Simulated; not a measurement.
# TiSeS (model structure): what the settings do to the optical spectrum

Settings are changed, step by step, from a base run on TiSeS (model structure). The cell was made here by substitution or stacking, whether or not such a phase is known.

Main program and level: unnamed code; DFT, PBE, plane-wave PAW, default files, scalar-relativistic, independent-particle optical response without local fields.

### Step 1. Starting point

The cell holds 3 atoms: 1 Se, 1 Ti and 1 S. Its edges and angles: a = 3.551 Å, b = 3.551 Å, c = 29.611 Å, α = 90.0°, β = 90.0°, γ = 120.0°. The S of the upper face replaced by Se in a single layer of TiS2. Vacuum lies along c. The height across the vacuum is the one that the program set for its solve, not the one typed.

### Step 2. Relaxation

Spectra hang on bond lengths, so the cell is first brought to its minimum.

This step: DFT, PBE, plane-wave PAW, default files, scalar-relativistic, relaxation.

Contents of input.yaml:

```yaml
crystal:
  lattice:
    - [3.55073497, 0.0, 0.0]
    - [-1.77536749, 3.07502668, 0.0]
    - [0.0, 0.0, 18.80316428]
  atoms:
    - { symbol: Se, position: [0.66666667, 0.33333333, 0.57725939] }
    - { symbol: Ti, position: [0.0, 0.0, 0.50009571] }
    - { symbol: S, position: [0.33333333, 0.66666667, 0.42274061] }
  periodic: [true, true, false]
kpoints:
  mp_grid: { grid: [9, 9, 1] }
scf:
  occupations: { method: fermi_dirac, width: 0.05 }
hamiltonian:
  xc: pbe
  pseudopotentials: { kind: paw }
output:
  forces: true
  stress: true
relax:
  f_tol: 0.02
  max_steps: 50
  cell: {}
```

Started as:

```sh
$ dft run input.yaml --threads 4 --pin off --max-ram 8192MiB --backend cpu --events-out ev --progress --plain --runs-dir out
```

Numbers of over 12 decimals in the logs are rounded to 6 here.

What it wrote:

```text
[...]
F+E_penalty+E_count = -8874.46947952 eV   max|allowed force component| = 7.187e-4 eV/Å   (the final SCF, on the basis selected at the relaxed cell)
  cell:  # Å, volume = 309.4772 Å³
    - [3.473948, 2.8243237771644554e-9, 0]
    - [-1.736974, 3.008528, 0]
    - [0, 0, 29.610884]
  atoms:
    - { symbol: Se, position: [0.666667, 0.333333, 0.369237] }
    - { symbol: Ti, position: [1.0141963167902406e-18, 0, 0.314279] }
    - { symbol: S, position: [0.333333, 0.666667, 0.269058] }
[key lines of the parts left out:]
SCF converged after 7 iterations
Free energy (F): -8874.469480 eV
Fermi energy:    -5.455586 eV
P = ½ c Tr σ = -0.0030 N/m
```

Run time: 11 s. Hardware: 4 threads of Arm Neoverse V2, shared host; peak memory 0.59 GiB; 39 s of CPU time.

With the open boundary the program solves in a cell lengthened to 29.6 Å along the normal; volumes below are of that cell.

Step by step:

| step | energy less that of the first step (eV) | largest force component (eV/Å) | volume (Å³) |
| --- | --- | --- | --- |
| 1 | 0.0000 | 1.7825 | 323.31 |
| 2 | -0.1573 | 0.2970 | 312.63 |
| 3 | -0.1598 | 0.2699 | 309.99 |
| 4 | -0.1640 | 0.0193 | 309.75 |
| 5 | -0.1640 | 0.0007 | 309.48 |
| 6* | -0.1638 | 0.0007 | 309.48 |

Relaxation steps marked * repeat the geometry before them on a plane-wave basis chosen anew for their cell, so energy and pressure can jump there.

The run keeps the 6 symmetry operations that it works with, so distortions that break them were not tested.

| cell as run | before | after | change |
| --- | --- | --- | --- |
| a (Å) | 3.551 | 3.474 | -2.2 % |
| b (Å) | 3.551 | 3.474 | -2.2 % |

The atoms that moved most (Å, along periodic axes as changes of fractional coordinates times the final cell, across vacuum about the mean position):

| atom | dx | dy | dz | length |
| --- | --- | --- | --- | --- |
| Ti2 | 0.000 | 0.000 | -0.097 | 0.097 |
| Se1 | 0.000 | 0.000 | 0.079 | 0.079 |
| S3 | 0.000 | 0.000 | 0.018 | 0.018 |

The relaxed structure:

```
Se Ti S
1.0
     3.47395    0.00000    0.00000
    -1.73697    3.00853    0.00000
     0.00000    0.00000   29.61088
Se Ti S
1 1 1
Cartesian
  1.7370 1.0028 10.9334
  0.0000 0.0000 9.3061
  0.0000 2.0057 7.9670
```

The relaxation ends with a largest force component of 7.2e-4 eV/Å.

### Step 3. Spectrum

The spectrum is a sum over vertical transitions between filled and empty bands at the fixed density, so many empty bands are needed.

This step: DFT, PBE, plane-wave PAW, default files, scalar-relativistic, independent-particle optical response without local fields.

Contents of input.yaml:

```yaml
crystal:
  lattice:
    - [3.4739483637, 2.8e-09, 0.0]
    - [-1.7369741843, 3.008527533, 0.0]
    - [0.0, 0.0, 29.6108840094]
  atoms:
    - { symbol: Se, position: [0.6666666667, 0.3333333333, 0.3692370583] }
    - { symbol: Ti, position: [0.0, 0.0, 0.3142788026] }
    - { symbol: S, position: [0.3333333333, 0.6666666667, 0.2690577287] }
  periodic: [true, true, false]
kpoints:
  mp_grid: { grid: [12, 12, 1] }
scf:
  occupations: { method: fermi_dirac, width: 0.1 }
hamiltonian:
  xc: pbe
  pseudopotentials: { kind: paw }
output:
  optics:
    e_range: [0, 12]
    de: 0.05
    sigma: 0.1
    drude_damping: 0.05
    nscf_kmesh: { grid: [21, 21, 1] }
    bands: { spectra_wanted_up_to: 12 }
```

What it wrote:

```text
[...]
Crystal: 3 atoms, lattice volume = 309.477 Å³
Basis set: ecut = 420 eV, 6033 PW (Γ)
Bands: 21, of which v1, the nominal top of the filled ones, is band 17 counted from 1 (16 counted from 0)
[...]
k-points: 19 of 144 (time reversal used)
[...]
SCF 1 converged in 11 iterations: F = -8874.475929 eV  dr2 = 2.58e-12
[...]
SCF converged after 11 iterations
Free energy (F): -8874.475929 eV
[...]
Fermi energy:    -5.510916 eV
[...]
(head of the table of spectra)
# intraband_term = drude
# n_periodic_directions = 2
# eps1_interband_at_0(xx yy zz xy xz yz) = 13.644390 13.644390 2.582934 -0.000000 -0.000000 0.000000
# eps1_interband_at_0_completed(xx yy zz) = 13.653478 13.653478 2.591865
# k_sum = mesh_cells
# eps2_relative_error = 0.0010
# drude_weight_relative_error = 0.0042
# eps1_interband_at_0_relative_error = 0.0037
# f_sum_interband_n_eff(xx yy zz) = 17.815715 17.815715 18.115343
# f_sum_interband_n_eff_momentum_only(xx yy zz) = 17.517466 17.517466 17.849799
# fermi_ev = -5.500041
# fermi_mp_grid = 21 21 1
# fermi_mp_shift = 0 0 0
# occupation_method = fermi_dirac
# smearing_width_ev = 1e-1
# drude_damping_ev = 5e-2
# drude_plasma_energy_squared_ev2(xx yy zz xy xz yz) = 1.255964 1.255964 0.000000 -0.000000 0.000000 0.000000
# drude_plasma_energy_ev(xx yy zz) = 1.120698 1.120698 0.000000
# f_sum_intraband_n_eff(xx yy zz) = 0.281898 0.281898 0.000000
# f_sum_n_eff(xx yy zz) = 18.097613 18.097613 18.115343 of n_electrons = 34.000000
```

It took 84 s on 4 threads; peak memory 2.1 GiB.

This step gave:

```
strongest absorbance peak                           : 1.281 eV
peak absorbance                                     : 18.37 %
bands summed                                        : 65
spectra valid up to                                 : 18.94 eV
program's estimate of the k-sum error in Im epsilon : 0.1 %
electrons in the f-sum                              : 18.10
```

The absorbance of the free sheet, E ∥ x or y has structure finer than the step of the table below, so its rows give means over 0.25 eV, whole bins alone (the curve runs from 0.3 to 12 eV). Peaks (eV: height): 1.300: 18.2, 3.850: 16.4, 5.500: 10.9, 7.650: 8.51, 10.100: 15.7.

Table of absorbance of the free sheet, E ∥ x or y by photon energy; means over each step:

photon energy (eV), absorbance of the free sheet, E ∥ x or y (%) and a bar from the least value:
```
     0.50        1.5 
     0.75        3.4 ####
     1.00        6.1 ##########
     1.25       15.2 ##############################
     1.50        9.1 #################
     1.75        4.6 #######
     2.00        3.6 ####
     2.25        4.1 ######
     2.50        6.2 ##########
     2.75        6.3 ##########
     3.00        5.9 #########
     3.25        7.4 #############
     3.50        8.2 ###############
     3.75       12.8 #########################
     4.00       13.7 ###########################
     4.25       13.0 #########################
     4.50       13.0 #########################
     4.75       12.5 ########################
     5.00        9.5 #################
     5.25        6.8 ############
     5.50        9.6 ##################
     5.75        6.8 ###########
     6.00        5.5 #########
     6.25        4.5 ######
     6.50        4.3 ######
     6.75        2.9 ###
     7.00        3.2 ####
     7.25        4.3 ######
     7.50        6.7 ###########
     7.75        7.5 #############
     8.00        6.0 ##########
     8.25        6.1 ##########
     8.50        7.6 #############
     8.75       10.9 #####################
     9.00       10.9 ####################
     9.25       11.1 #####################
     9.50       11.3 #####################
     9.75       11.4 ######################
    10.00       13.8 ###########################
    10.25       14.0 ###########################
    10.50       13.2 #########################
    10.75       11.6 ######################
    11.00       10.5 ####################
    11.25        9.8 ##################
    11.50       10.1 ###################
    11.75        9.2 #################
```

### Step 4. A changed input

In this try the input is made faulty on purpose, to show what that does.

input.yaml, as its differences from that of step 3:

```diff
@@ -14,2 +14,3 @@
   occupations: { method: fermi_dirac, width: 0.1 }
+  max_iter: 60
 hamiltonian:
@@ -25 +26,2 @@
     bands: { spectra_wanted_up_to: 12 }
+    scheme: cold
```

What it wrote:

```text
Error: YAML parse error: error: line 27 column 13: output.optics.scheme: cold is refused: its kernel is skewed, so a line and its antiresonant partner do not cancel as a pair of levels closes, which can overweight such pairs tenfold and more. Type one of fermi_dirac, gaussian, methfessel_paxton (the default is gaussian). cold is still served as scf.occupations.method
  --> <input>:27:13
   |
25 |     nscf_kmesh: { grid: [21, 21, 1] }
26 |     bands: { spectra_wanted_up_to: 12 }
27 |     scheme: cold
```

It took 0.02 s on 4 threads; peak memory 0.023 GiB.

The run ended with an error.

The fault put into the input: cold smearing asked as the line shape (output.optics.scheme = "cold").

The cure is to go back to the base run's input.

### Step 5. Functional PBEsol

The cell stays as it is, so only the potential changes with the functional.

This step: DFT, PBEsol, plane-wave PAW, default files, scalar-relativistic, independent-particle optical response without local fields.

input.yaml, as its differences from that of step 4:

```diff
@@ -14,5 +14,4 @@
   occupations: { method: fermi_dirac, width: 0.1 }
-  max_iter: 60
 hamiltonian:
-  xc: pbe
+  xc: pbesol
   pseudopotentials: { kind: paw }
@@ -26,2 +25 @@
     bands: { spectra_wanted_up_to: 12 }
-    scheme: cold
```

What it wrote:

```text
[...]
Crystal: 3 atoms, lattice volume = 309.477 Å³
Basis set: ecut = 420 eV, 6033 PW (Γ)
Bands: 21, of which v1, the nominal top of the filled ones, is band 17 counted from 1 (16 counted from 0)
[...]
k-points: 19 of 144 (time reversal used)
[...]
SCF 1 converged in 11 iterations: F = -8786.679009 eV  dr2 = 4.11e-12
[...]
SCF converged after 11 iterations
Free energy (F): -8786.679009 eV
[...]
Fermi energy:    -5.566091 eV
[...]
(head of the table of spectra)
# intraband_term = drude
# n_periodic_directions = 2
[...]
# eps1_interband_at_0_completed(xx yy zz) = 13.808474 13.808474 2.601997
# k_sum = mesh_cells
# eps2_relative_error = 0.0010
# drude_weight_relative_error = 0.0040
# eps1_interband_at_0_relative_error = 0.0037
# f_sum_interband_n_eff(xx yy zz) = 17.810885 17.810885 18.130022
# f_sum_interband_n_eff_momentum_only(xx yy zz) = 17.525984 17.525984 17.881539
# fermi_ev = -5.554664
# fermi_mp_grid = 21 21 1
# fermi_mp_shift = 0 0 0
# occupation_method = fermi_dirac
# smearing_width_ev = 1e-1
# drude_damping_ev = 5e-2
[...]
# drude_plasma_energy_ev(xx yy zz) = 1.158668 1.158668 0.000000
# f_sum_intraband_n_eff(xx yy zz) = 0.301323 0.301323 0.000000
# f_sum_n_eff(xx yy zz) = 18.112208 18.112208 18.130022 of n_electrons = 34.000000
```

It took 83 s on 4 threads; peak memory 2.1 GiB.

Read-outs, printed or worked out from the files:

* strongest absorbance peak: 1.255 eV
* peak absorbance: 18.63 %
* spectra valid up to: 18.97 eV
* electrons in the f-sum: 18.11

The absorbance of the free sheet has structure finer than the step of the table below, so its rows give means over 0.25 eV, whole bins alone (the curve runs from 0.3 to 12 eV). Peaks (eV: height): base run 1.300: 18.2, 3.850: 16.4, 5.500: 10.9, 7.650: 8.51, 10.100: 15.7; functional PBEsol 1.250: 18.6, 3.900: 16.1, 5.500: 10.9, 7.700: 9.33, 10.050: 15.0.

The runs together. Table of absorbance of the free sheet by photon energy; means over each step:

| photon energy (eV) | base run (%) | functional PBEsol (%) |
| --- | --- | --- |
| 0.50 | 1.55 | 1.58 |
| 0.75 | 3.41 | 3.49 |
| 1.00 | 6.11 | 6.74 |
| 1.25 | 15.2 | 15.8 |
| 1.50 | 9.13 | 8.47 |
| 1.75 | 4.62 | 4.50 |
| 2.00 | 3.58 | 3.60 |
| 2.25 | 4.10 | 4.21 |
| 2.50 | 6.20 | 6.34 |
| 2.75 | 6.25 | 6.44 |
| 3.00 | 5.85 | 5.98 |
| 3.25 | 7.43 | 7.48 |
| 3.50 | 8.20 | 8.06 |
| 3.75 | 12.8 | 12.2 |
| 4.00 | 13.7 | 14.0 |
| 4.25 | 13.0 | 12.8 |
| 4.50 | 13.0 | 13.0 |
| 4.75 | 12.5 | 12.4 |
| 5.00 | 9.46 | 9.77 |
| 5.25 | 6.81 | 6.84 |
| 5.50 | 9.62 | 9.74 |
| 5.75 | 6.77 | 7.14 |
| 6.00 | 5.53 | 5.64 |
| 6.25 | 4.46 | 4.60 |
| 6.50 | 4.26 | 4.30 |
| 6.75 | 2.85 | 3.01 |
| 7.00 | 3.24 | 3.62 |
| 7.25 | 4.30 | 4.54 |
| 7.50 | 6.72 | 6.28 |
| 7.75 | 7.47 | 8.56 |
| 8.00 | 5.95 | 6.46 |
| 8.25 | 6.07 | 6.26 |
| 8.50 | 7.58 | 8.70 |
| 8.75 | 10.9 | 11.6 |
| 9.00 | 10.9 | 11.0 |
| 9.25 | 11.1 | 11.3 |
| 9.50 | 11.3 | 11.3 |
| 9.75 | 11.4 | 11.6 |
| 10.00 | 13.8 | 14.2 |
| 10.25 | 14.0 | 13.4 |
| 10.50 | 13.2 | 12.6 |
| 10.75 | 11.6 | 11.3 |
| 11.00 | 10.5 | 10.4 |
| 11.25 | 9.81 | 9.26 |
| 11.50 | 10.1 | 9.96 |
| 11.75 | 9.15 | 8.95 |

The strongest peak goes from 1.28 to 1.25 eV, at about the same cost.

(Continued in part 2 of 2.)

[Logs are printed without paths, hosts, clocks, repeated set-up lines and the standing remarks that a program may print on its own settings, such as how far it seeks lower states.]

[Hosts, paths, dates, database ids (printed as entryN), source tags and the programs' standing remarks are cut or masked in the printed files.]
